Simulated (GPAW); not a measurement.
# A GW run on AlAs (F-43m) in GPAW, with inputs changed

Aim: change inputs of a GW run on AlAs (F-43m) and see what moves.

Program: GPAW 26.7.0. Level of theory: PBE and many-body steps on it, plane waves. Results are calculated unless marked as measured.

## Step 1: The structure

The structure is cubic, space group F-43m (No. 216). The conventional cell has a = 5.661 Å, b = 5.661 Å, c = 5.661 Å, α = 90.00°, β = 90.00°, γ = 90.00°. Al has 4 As at 2.45 Å nearest. Nearest to As lie 4 Al at 2.45 Å. Farther neighbours are not listed.

Coordinates:

```xyz
2
Lattice="0.0000 2.8304 2.8304 2.8304 0.0000 2.8304 2.8304 2.8304 0.0000" Properties=species:S:1:pos:R:3 pbc="T T T"
Al    0.0000    0.0000    0.0000
As    1.4152    1.4152    1.4152
```

The cell and positions come from the Crystallography Open Database and are kept as given unless a step says otherwise.

## Step 2: Base

This step: GPAW 26.7.0; G0W0 on PBE, plane waves, PAW.

Now the one-shot GW correction: screening in the RPA, then the self-energy of the levels asked for.

Contents of run.py:

```python
import json
import numpy as np
from gpaw.mpi import world
from gpaw.response.g0w0 import G0W0

gw = G0W0('full.gpw',
    filename='gw',
    kpts=[0, 5],
    bands=(2, 6),
    ecut=125,
    nbands=143,
    integrate_gamma='WS',
    ppa=True)
gw.calculate()
res = {mode: {k: v for k, v in r.items() if k != 'sigma_eskwn'}
       for mode, r in gw.all_results.items()}

if world.rank == 0:
    with open('result.json', 'w') as f:
        json.dump(res, f, default=lambda x: x.tolist())
```

Command:

```console
> mpirun -n 4 gpaw python run.py
```

Numbers of over 12 decimals in the logs are rounded to 6 here.

Log:

```text
Using integrator: PointIntegrator
FrequencyGridDescriptor(from 0.000+0.000j to 0.000+27.211j eV, 2 points)
Nonperiodic BCs:  [False False False]
Using integrator: PointIntegrator
FrequencyGridDescriptor(from 0.000+0.000j to 0.000+27.211j eV, 2 points)
Nonperiodic BCs:  [False False False]
  ___  _ _ _
 |   || | | |
 | | || | | |
 |__ ||_____|
 |___|

BZ k-points: Symmetries present (total): 24

  [... matrices ...]
64 k-points: 4 x 4 x 4 Monkhorst-Pack grid + [1/8,1/8,1/8]
8 k-points in the irreducible part of the Brillouin zone
       k-points in crystal coordinates                weights
   0:     0.00000000    0.00000000    0.00000000          1/64
   1:     0.25000000    0.25000000    0.00000000          6/64
   2:     0.25000000    0.25000000    0.25000000          8/64
   3:     0.50000000    0.25000000   -0.25000000          6/64
   4:     0.50000000    0.25000000    0.25000000         12/64
   5:     0.50000000    0.50000000    0.00000000          3/64
   6:     0.50000000    0.50000000    0.25000000         24/64
   7:     0.50000000    0.50000000    0.50000000          4/64

Distributing spins, k-points and bands (1 x 2 x 4) over 4 processes
Number of blocks: 1

Quasi particle states:
k-points (IBZ indices): [0, 5]
Band range: (2, 6)
  [... matrices ...]
Computational parameters:
Plane wave cut-off: 125 eV
Number of bands: 143
Coulomb cutoff: None
Broadening: 0.1 eV

fxc modes: GW
Kernel: RPA
Using Godby-Needs plasmon-pole approximation:
  Fitting energy: i*E0, E0 = 1.000 Hartree
Summing all q:

Calculating screened Coulomb potential
No Coulomb truncation
FrequencyGridDescriptor(from 0.000+0.000j to 0.000+27.211j eV, 2 points)
Removing empty qpoint cache files...

Calculating chi0 body with:
    Ground state adapter containing:
    Number of spins: 1
    Number of kpoints: 64
    Number of irreducible kpoints: 8
    Number of completely occupied states: 4
    Number of partially occupied states: 4
    Occupied states memory: 0.48828125 M / cpu

    Linear response parametrization:
    q_c: [0.0, 0.0, 0.0]
    Number of frequency points: 2
    Planewave cutoff: 125.0
    Number of bands: 143
    Number of planewaves: 137
    Broadening (eta): 1e-06
    comm.size: 4
    kncomm.size: 4
    blockcomm.size: 1

    Memory estimate of potentially large arrays:
        chi0_wGG: 0.572784 M / cpu
Integrating chi0 body.

Symmetries of q_c:
    Direct symmetries (Uq -> q): 24
    Indirect symmetries (TUq -> q): 24
In total 48 allowed symmetries.

  [... matrices ...]
8 groups of equivalent kpoints. 87.5% reduction.

Integral kind: response function
Integrating chi0 head and wings.

Symmetries of q_c:
    Direct symmetries (Uq -> q): 24
    Indirect symmetries (TUq -> q): 24
In total 48 allowed symmetries.

  [... matrices ...]
8 groups of equivalent kpoints. 87.5% reduction.

Integral kind: response function wings

Calculating chi0 body with:
    Ground state adapter containing:
    Number of spins: 1
    Number of kpoints: 64
    Number of irreducible kpoints: 8
    Number of completely occupied states: 4
    Number of partially occupied states: 4
    Occupied states memory: 0.48828125 M / cpu

    Linear response parametrization:
[... the further q-points ...]

Results:
f:      Occupation numbers
eps:     KS-eigenvalues [eV]
vxc:     KS vxc [eV]
exx:     Exact exchange [eV]
sigma:   Self-energies [eV]
dsigma:  Self-energy derivatives
Z:       Renormalization factors
qp:      QP-energies [eV]

k-point 0 (0): (0.000, 0.000, 0.000)                GW
band       f     eps     vxc     exx   sigma  dsigma       Z      qp
                                                                   GW
   2   1.000   4.309 -13.914 -15.864   1.189  -0.275   0.784   3.713
   3   1.000   4.309 -13.914 -15.864   1.189  -0.275   0.784   3.713
   4   0.000   6.373 -13.840  -9.462  -3.791  -0.259   0.794   6.839
   5   0.000   8.603 -11.190  -6.618  -4.297  -0.275   0.784   8.818

k-point 1 (5): (0.500, 0.500, 0.000)                GW
band       f     eps     vxc     exx   sigma  dsigma       Z      qp
                                                                   GW
   2   1.000   2.136 -12.594 -15.404   1.834  -0.297   0.771   1.384
   3   1.000   2.136 -12.594 -15.404   1.834  -0.297   0.771   1.384
   4   0.000   5.742  -9.089  -5.384  -3.707  -0.248   0.802   5.740
   5   0.000   6.600 -10.238  -6.364  -3.757  -0.253   0.798   6.694
```

The job ended after 19 s (4 MPI ranks of Arm Neoverse V2, shared host; peak memory 1 GiB; 75 s of CPU time).

This step gave:

- G0W0 gap on the points computed: 2.027 eV
- least direct G0W0 gap on the computed points: 3.126 eV
- Z at the valence top: 0.7841
- Z at the conduction bottom: 0.8015
- starting gap on the mesh: 1.432 eV
- k of the valence top: 0, 0, 0
- k of the conduction bottom: 0.5, 0.5, 0

The gap on the mesh goes from 1.43 eV to 2.03 eV, a correction of +0.59 eV.

## Step 3: Fit frequency of the plasmon pole

run.py, as its differences from that of step 2:

```diff
@@ -12,3 +12,4 @@
     integrate_gamma='WS',
-    ppa=True)
+    ppa=True,
+    E0=50.0)
 gw.calculate()
```

Command:

```console
> mpirun -n 4 gpaw python run.py
```

Log:

```text
Using integrator: PointIntegrator
FrequencyGridDescriptor(from 0.000+0.000j to 0.000+50.000j eV, 2 points)
Nonperiodic BCs:  [False False False]
Using integrator: PointIntegrator
FrequencyGridDescriptor(from 0.000+0.000j to 0.000+50.000j eV, 2 points)
Nonperiodic BCs:  [False False False]
  ___  _ _ _
 |   || | | |
 | | || | | |
 |__ ||_____|
 |___|

BZ k-points: Symmetries present (total): 24

  [... matrices ...]
64 k-points: 4 x 4 x 4 Monkhorst-Pack grid + [1/8,1/8,1/8]
8 k-points in the irreducible part of the Brillouin zone
       k-points in crystal coordinates                weights
   0:     0.00000000    0.00000000    0.00000000          1/64
   1:     0.25000000    0.25000000    0.00000000          6/64
   2:     0.25000000    0.25000000    0.25000000          8/64
[...]
6:     0.50000000    0.50000000    0.25000000         24/64
   7:     0.50000000    0.50000000    0.50000000          4/64

Distributing spins, k-points and bands (1 x 2 x 4) over 4 processes
Number of blocks: 1

Quasi particle states:
k-points (IBZ indices): [0, 5]
Band range: (2, 6)
  [... matrices ...]
Computational parameters:
Plane wave cut-off: 125 eV
Number of bands: 143
Coulomb cutoff: None
Broadening: 0.1 eV

fxc modes: GW
Kernel: RPA
Using Godby-Needs plasmon-pole approximation:
  Fitting energy: i*E0, E0 = 1.837 Hartree
Summing all q:

Calculating screened Coulomb potential
No Coulomb truncation
FrequencyGridDescriptor(from 0.000+0.000j to 0.000+50.000j eV, 2 points)
Removing empty qpoint cache files...

Calculating chi0 body with:
    Ground state adapter containing:
    Number of spins: 1
    Number of kpoints: 64
    Number of irreducible kpoints: 8
    Number of completely occupied states: 4
    Number of partially occupied states: 4
[...]
Number of frequency points: 2
    Planewave cutoff: 125.0
    Number of bands: 143
    Number of planewaves: 137
    Broadening (eta): 1e-06
    comm.size: 4
    kncomm.size: 4
    blockcomm.size: 1

    Memory estimate of potentially large arrays:
        chi0_wGG: 0.572784 M / cpu
Integrating chi0 body.

Symmetries of q_c:
    Direct symmetries (Uq -> q): 24
    Indirect symmetries (TUq -> q): 24
In total 48 allowed symmetries.

  [... matrices ...]
8 groups of equivalent kpoints. 87.5% reduction.

Integral kind: response function
Integrating chi0 head and wings.

Symmetries of q_c:
    Direct symmetries (Uq -> q): 24
    Indirect symmetries (TUq -> q): 24
In total 48 allowed symmetries.

  [... matrices ...]
8 groups of equivalent kpoints. 87.5% reduction.

Integral kind: response function wings

Calculating chi0 body with:
    Ground state adapter containing:
    Number of spins: 1
    Number of kpoints: 64
    Number of irreducible kpoints: 8
    Number of completely occupied states: 4
    Number of partially occupied states: 4
    Occupied states memory: 0.48828125 M / cpu

    Linear response parametrization:
[... the further q-points ...]

Results:
f:      Occupation numbers
eps:     KS-eigenvalues [eV]
vxc:     KS vxc [eV]
exx:     Exact exchange [eV]
sigma:   Self-energies [eV]
dsigma:  Self-energy derivatives
Z:       Renormalization factors
qp:      QP-energies [eV]

k-point 0 (0): (0.000, 0.000, 0.000)                GW
band       f     eps     vxc     exx   sigma  dsigma       Z      qp
                                                                   GW
   2   1.000   4.309 -13.914 -15.864   1.108  -0.268   0.789   3.646
   3   1.000   4.309 -13.914 -15.864   1.108  -0.268   0.789   3.646
   4   0.000   6.373 -13.840  -9.462  -3.862  -0.252   0.799   6.785
[...]
k-point 1 (5): (0.500, 0.500, 0.000)                GW
band       f     eps     vxc     exx   sigma  dsigma       Z      qp
                                                                   GW
[...]
4   0.000   5.742  -9.089  -5.384  -3.770  -0.241   0.806   5.689
   5   0.000   6.600 -10.238  -6.364  -3.824  -0.247   0.802   6.641
```

Elapsed: 18 s, on 4 MPI ranks; peak memory 1 GiB; 73 s of CPU time.

This step gave:

- G0W0 gap on the points computed: 2.043 eV
- least direct G0W0 gap on the computed points: 3.139 eV
- Z at the valence top: 0.7886
- Z at the conduction bottom: 0.8057
- starting gap on the mesh: 1.432 eV
- k of the valence top: 0, 0, 0
- k of the conduction bottom: 0.5, 0.5, 0

Against G0W0 in GPAW (4×4×4 mesh, 143 bands, screening to 125 eV, Godby-Needs plasmon pole), the gap moves by +0.016 eV.

## Step 4: Fewer bands

run.py, as its differences from that of step 3:

```diff
@@ -10,6 +10,5 @@
     ecut=125,
-    nbands=143,
+    nbands=24,
     integrate_gamma='WS',
-    ppa=True,
-    E0=50.0)
+    ppa=True)
 gw.calculate()
```

Command:

```console
> mpirun -n 4 gpaw python run.py
```

Log:

```text
Using integrator: PointIntegrator
FrequencyGridDescriptor(from 0.000+0.000j to 0.000+27.211j eV, 2 points)
Nonperiodic BCs:  [False False False]
Using integrator: PointIntegrator
FrequencyGridDescriptor(from 0.000+0.000j to 0.000+27.211j eV, 2 points)
Nonperiodic BCs:  [False False False]
  ___  _ _ _
 |   || | | |
 | | || | | |
 |__ ||_____|
 |___|

BZ k-points: Symmetries present (total): 24

  [... matrices ...]
64 k-points: 4 x 4 x 4 Monkhorst-Pack grid + [1/8,1/8,1/8]
8 k-points in the irreducible part of the Brillouin zone
       k-points in crystal coordinates                weights
   0:     0.00000000    0.00000000    0.00000000          1/64
   1:     0.25000000    0.25000000    0.00000000          6/64
   2:     0.25000000    0.25000000    0.25000000          8/64
[...]
6:     0.50000000    0.50000000    0.25000000         24/64
   7:     0.50000000    0.50000000    0.50000000          4/64

Distributing spins, k-points and bands (1 x 2 x 4) over 4 processes
Number of blocks: 1

Quasi particle states:
k-points (IBZ indices): [0, 5]
Band range: (2, 6)
  [... matrices ...]
Computational parameters:
Plane wave cut-off: 125 eV
Number of bands: 24
Coulomb cutoff: None
Broadening: 0.1 eV

fxc modes: GW
Kernel: RPA
Using Godby-Needs plasmon-pole approximation:
  Fitting energy: i*E0, E0 = 1.000 Hartree
Summing all q:

Calculating screened Coulomb potential
No Coulomb truncation
FrequencyGridDescriptor(from 0.000+0.000j to 0.000+27.211j eV, 2 points)
Removing empty qpoint cache files...

Calculating chi0 body with:
    Ground state adapter containing:
    Number of spins: 1
    Number of kpoints: 64
    Number of irreducible kpoints: 8
    Number of completely occupied states: 4
    Number of partially occupied states: 4
[...]
Number of frequency points: 2
    Planewave cutoff: 125.0
    Number of bands: 24
    Number of planewaves: 137
    Broadening (eta): 1e-06
    comm.size: 4
    kncomm.size: 4
    blockcomm.size: 1

    Memory estimate of potentially large arrays:
        chi0_wGG: 0.572784 M / cpu
Integrating chi0 body.

Symmetries of q_c:
    Direct symmetries (Uq -> q): 24
    Indirect symmetries (TUq -> q): 24
In total 48 allowed symmetries.

  [... matrices ...]
8 groups of equivalent kpoints. 87.5% reduction.

Integral kind: response function
Integrating chi0 head and wings.

Symmetries of q_c:
    Direct symmetries (Uq -> q): 24
    Indirect symmetries (TUq -> q): 24
In total 48 allowed symmetries.

  [... matrices ...]
8 groups of equivalent kpoints. 87.5% reduction.

Integral kind: response function wings

Calculating chi0 body with:
    Ground state adapter containing:
    Number of spins: 1
    Number of kpoints: 64
    Number of irreducible kpoints: 8
    Number of completely occupied states: 4
    Number of partially occupied states: 4
    Occupied states memory: 0.48828125 M / cpu

    Linear response parametrization:
[... the further q-points ...]

Results:
f:      Occupation numbers
eps:     KS-eigenvalues [eV]
vxc:     KS vxc [eV]
exx:     Exact exchange [eV]
sigma:   Self-energies [eV]
dsigma:  Self-energy derivatives
Z:       Renormalization factors
qp:      QP-energies [eV]

k-point 0 (0): (0.000, 0.000, 0.000)                GW
band       f     eps     vxc     exx   sigma  dsigma       Z      qp
                                                                   GW
   2   1.000   4.309 -13.914 -15.864   1.946  -0.266   0.790   4.307
   3   1.000   4.309 -13.914 -15.864   1.946  -0.266   0.790   4.306
   4   0.000   6.373 -13.840  -9.462  -3.184  -0.252   0.799   7.327
[...]
k-point 1 (5): (0.500, 0.500, 0.000)                GW
band       f     eps     vxc     exx   sigma  dsigma       Z      qp
                                                                   GW
[...]
4   0.000   5.742  -9.089  -5.384  -3.225  -0.242   0.805   6.128
   5   0.000   6.600 -10.238  -6.364  -3.190  -0.246   0.803   7.150
```

It took 6.7 s on 4 MPI ranks; peak memory 0.91 GiB.

This step gave:

* G0W0 gap on the points computed: 1.821 eV
* least direct G0W0 gap on the computed points: 3.020 eV
* Z at the valence top: 0.7898
* Z at the conduction bottom: 0.8054
* starting gap on the mesh: 1.432 eV
* k of the valence top: 0, 0, 0
* k of the conduction bottom: 0.5, 0.5, 0

## Step 5: Low response cutoff

run.py, as its differences from that of step 4:

```diff
@@ -9,4 +9,4 @@
     bands=(2, 6),
-    ecut=125,
-    nbands=24,
+    ecut=10,
+    nbands=143,
     integrate_gamma='WS',
```

Command:

```console
> mpirun -n 4 gpaw python run.py
```

Log:

```text
Using integrator: PointIntegrator
FrequencyGridDescriptor(from 0.000+0.000j to 0.000+27.211j eV, 2 points)
Nonperiodic BCs:  [False False False]
Using integrator: PointIntegrator
FrequencyGridDescriptor(from 0.000+0.000j to 0.000+27.211j eV, 2 points)
Nonperiodic BCs:  [False False False]
  ___  _ _ _
 |   || | | |
 | | || | | |
 |__ ||_____|
 |___|

BZ k-points: Symmetries present (total): 24

  [... matrices ...]
64 k-points: 4 x 4 x 4 Monkhorst-Pack grid + [1/8,1/8,1/8]
8 k-points in the irreducible part of the Brillouin zone
       k-points in crystal coordinates                weights
   0:     0.00000000    0.00000000    0.00000000          1/64
   1:     0.25000000    0.25000000    0.00000000          6/64
   2:     0.25000000    0.25000000    0.25000000          8/64
[...]
6:     0.50000000    0.50000000    0.25000000         24/64
   7:     0.50000000    0.50000000    0.50000000          4/64

Distributing spins, k-points and bands (1 x 2 x 4) over 4 processes
Number of blocks: 1

Quasi particle states:
k-points (IBZ indices): [0, 5]
Band range: (2, 6)
  [... matrices ...]
Computational parameters:
Plane wave cut-off: 10 eV
Number of bands: 143
Coulomb cutoff: None
Broadening: 0.1 eV

fxc modes: GW
Kernel: RPA
Using Godby-Needs plasmon-pole approximation:
  Fitting energy: i*E0, E0 = 1.000 Hartree
Summing all q:

Calculating screened Coulomb potential
No Coulomb truncation
FrequencyGridDescriptor(from 0.000+0.000j to 0.000+27.211j eV, 2 points)
Removing empty qpoint cache files...

Calculating chi0 body with:
    Ground state adapter containing:
    Number of spins: 1
    Number of kpoints: 64
    Number of irreducible kpoints: 8
    Number of completely occupied states: 4
    Number of partially occupied states: 4
[...]
Number of frequency points: 2
    Planewave cutoff: 10.0
    Number of bands: 143
    Number of planewaves: 1
    Broadening (eta): 1e-06
    comm.size: 4
    kncomm.size: 4
    blockcomm.size: 1

    Memory estimate of potentially large arrays:
        chi0_wGG: 3.0517578125e-05 M / cpu
Integrating chi0 body.

Symmetries of q_c:
    Direct symmetries (Uq -> q): 24
    Indirect symmetries (TUq -> q): 24
In total 48 allowed symmetries.

  [... matrices ...]
8 groups of equivalent kpoints. 87.5% reduction.

Integral kind: response function
Integrating chi0 head and wings.

Symmetries of q_c:
    Direct symmetries (Uq -> q): 24
    Indirect symmetries (TUq -> q): 24
In total 48 allowed symmetries.

  [... matrices ...]
8 groups of equivalent kpoints. 87.5% reduction.

Integral kind: response function wings

Calculating chi0 body with:
    Ground state adapter containing:
    Number of spins: 1
    Number of kpoints: 64
    Number of irreducible kpoints: 8
    Number of completely occupied states: 4
    Number of partially occupied states: 4
    Occupied states memory: 0.48828125 M / cpu

    Linear response parametrization:
[... the further q-points ...]

Results:
f:      Occupation numbers
eps:     KS-eigenvalues [eV]
vxc:     KS vxc [eV]
exx:     Exact exchange [eV]
sigma:   Self-energies [eV]
dsigma:  Self-energy derivatives
Z:       Renormalization factors
qp:      QP-energies [eV]

k-point 0 (0): (0.000, 0.000, 0.000)                GW
band       f     eps     vxc     exx   sigma  dsigma       Z      qp
                                                                   GW
   2   1.000   4.309 -13.914 -15.864   2.148  -0.215   0.823   4.473
   3   1.000   4.309 -13.914 -15.864   2.148  -0.215   0.823   4.473
   4   0.000   6.373 -13.840  -9.462  -2.924  -0.211   0.825   7.573
[...]
k-point 1 (5): (0.500, 0.500, 0.000)                GW
band       f     eps     vxc     exx   sigma  dsigma       Z      qp
                                                                   GW
[...]
4   0.000   5.742  -9.089  -5.384  -3.028  -0.217   0.821   6.298
   5   0.000   6.600 -10.238  -6.364  -2.992  -0.215   0.823   7.327
```

It took 9.1 s on 4 MPI ranks; peak memory 0.99 GiB.

This step gave:

```yaml
g0w0_gap_on_the_points_computed: 1.825 eV
least_direct_g0w0_gap_on_the_computed_points: 3.101 eV
z_at_the_valence_top: 0.8233
z_at_the_conduction_bottom: 0.8214
starting_gap_on_the_mesh: 1.432 eV
k_of_the_valence_top: 0, 0, 0
k_of_the_conduction_bottom: 0.5, 0.5, 0
```

[end of part 1 of 2]

[Paths, hosts, dates, memory and timing lines, banners, echoed tables and standing remarks are left out of the program output.]

[Logs are printed without paths, hosts, clocks, repeated set-up lines and the standing remarks that a program may print on its own settings, such as how far it seeks lower states.]

[Runs of the session that timed out or met a known fault of the program may be left out.]

[Hosts, paths, dates, database ids (printed as entryN), source tags and the programs' standing remarks are cut or masked in the printed files.]
